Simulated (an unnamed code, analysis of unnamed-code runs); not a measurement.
# Does the charge change how O moves in TaAlO4 (C2/m)?

Aim: compare the barrier of one jump in TaAlO4 (C2/m) across charge states. The case: V_O hop (2.6 Å), in a cell of 48 host atoms with 1 O taken out.

Method: migration barriers of one hop by charge state from climbing-image bands, LDA; no image-charge correction, which largely cancels along a path, in analysis of the unnamed code runs 0.2.0.

### Step 1. The starting structure

The cell holds 47 atoms: 8 Ta, 8 Al and 31 O. Cell: a = 7.420 Å, b = 11.800 Å, c = 12.622 Å, α = 35.2°, β = 95.8°, γ = 78.5°. It derives from TaAlO4 (space group C2/m). Nearest the centre at fractional (0.422, 0.582, 0.578): O26 at 1.28 Å, Al10 at 1.40 Å, Ta3 at 1.77 Å, O17 at 2.31 Å, O20 at 2.31 Å, O44 at 2.41 Å, O41 at 2.41 Å, Al13 at 2.54 Å.

Coordinates:

```xyz
47
Lattice="-1.9514 3.7499 6.0986 10.1004 0.0000 6.1006 12.0518 3.7499 0.0020" Properties=species:S:1:pos:R:3 pbc="T T T"
Ta    6.8499    1.8750    1.4160
Ta   12.8758    3.7499    1.4170
Ta   10.9244    3.7499    7.5156
Ta   16.9503    5.6249    7.5166
Ta    3.2505    1.8750    4.6846
Ta    9.2763    3.7499    4.6856
Ta    7.3249    3.7499   10.7842
Ta   13.3508    5.6249   10.7852
Al    6.8441    1.8750    5.0082
Al   12.8700    3.7499    5.0092
Al    0.8183    3.7499    5.0071
Al    6.8441    5.6249    5.0082
Al   13.3566    1.8750    7.1930
Al   19.3825    3.7499    7.1941
Al    7.3307    3.7499    7.1920
Al   13.3566    5.6249    7.1930
O    11.4182    1.8750    7.3326
O    17.4441    3.7499    7.3336
O     5.3924    3.7499    7.3316
O    11.4182    5.6249    7.3326
O     8.7825    1.8750    4.8686
O    14.8084    3.7499    4.8696
O     2.7566    3.7499    4.8676
O     8.7825    5.6249    4.8686
O     5.0328    1.8750    5.2826
O    11.0587    3.7499    5.2836
O     9.1073    3.7499   11.3822
O    15.1332    5.6249   11.3832
O     5.0676    1.8750    0.8180
O    11.0935    3.7499    0.8190
O     9.1421    3.7499    6.9176
O    15.1680    5.6249    6.9186
O     3.3979    1.8750    2.8896
O     9.4238    3.7499    2.8906
O     7.4724    3.7499    8.9891
O    13.4983    5.6249    8.9902
O     6.7025    1.8750    3.2110
O    12.7284    3.7499    3.2120
O    10.7770    3.7499    9.3106
O    16.8029    5.6249    9.3116
O    13.2386    1.8750    5.2341
O    19.2645    3.7499    5.2351
O     7.2127    3.7499    5.2331
O    13.2386    5.6249    5.2341
O     6.9622    1.8750    6.9671
O     0.9363    3.7499    6.9661
O     6.9622    5.6249    6.9671
```

The cell's shortest repeat is 7.4 Å.

### Step 2. The bands

Climbing-image bands with the unnamed code at the zone centre alone, on 4 threads of AMD EPYC 9R45, shared host:

```tsv
charge	moment (μB)	images	iterations	energies along the band (eV)	time
+2	0	7	8	0.00, 0.17, 0.96, 1.75, 2.05, 1.79, 1.15, 0.68, 0.57	74 s
0	0	7	10	0.00, 0.48, 2.70, 3.62, 3.14, 1.96, 0.73, 0.11, 0.00	87 s
```

### Step 3. Barriers and rates

Arrhenius rates with an assumed prefactor of 1e13 per second. Table of hop rate by temperature:

```tsv
temperature (K)	charge +2 (1/s)	charge +0 (1/s)
200	1.7e-39	5.9e-79
300	3.1e-22	1.5e-48
400	1.3e-13	2.4e-33
600	5.5e-5	3.9e-18
800	1.14	1.6e-10
1000	442	5.7e-6
```

### Step 4. What came out

```json
{
 "barrier at charge plus 2": "2.05 eV",
 "barrier at charge 0": "3.62 eV"
}
```

**Reading.** The barrier is lowest at charge +2 (2.05 eV) and highest at 0 (3.62 eV). No image-charge correction is applied. The order of the top as a saddle was not checked for all atoms, so a bent path could be lower. Keep in mind: sampling at the zone centre alone can move energies of charged and open-shell states by tenths of an eV or more in cells of this size; periodic copies of the defect are only 7.4 Å apart; spin–orbit coupling, which can matter with heavy atoms, is left out.

[Logs are printed without paths, hosts, clocks, repeated set-up lines and the standing remarks that a program may print on its own settings, such as how far it seeks lower states.]

[Hosts, paths, dates, database ids (printed as entryN), source tags and the programs' standing remarks are cut or masked in the printed files.]
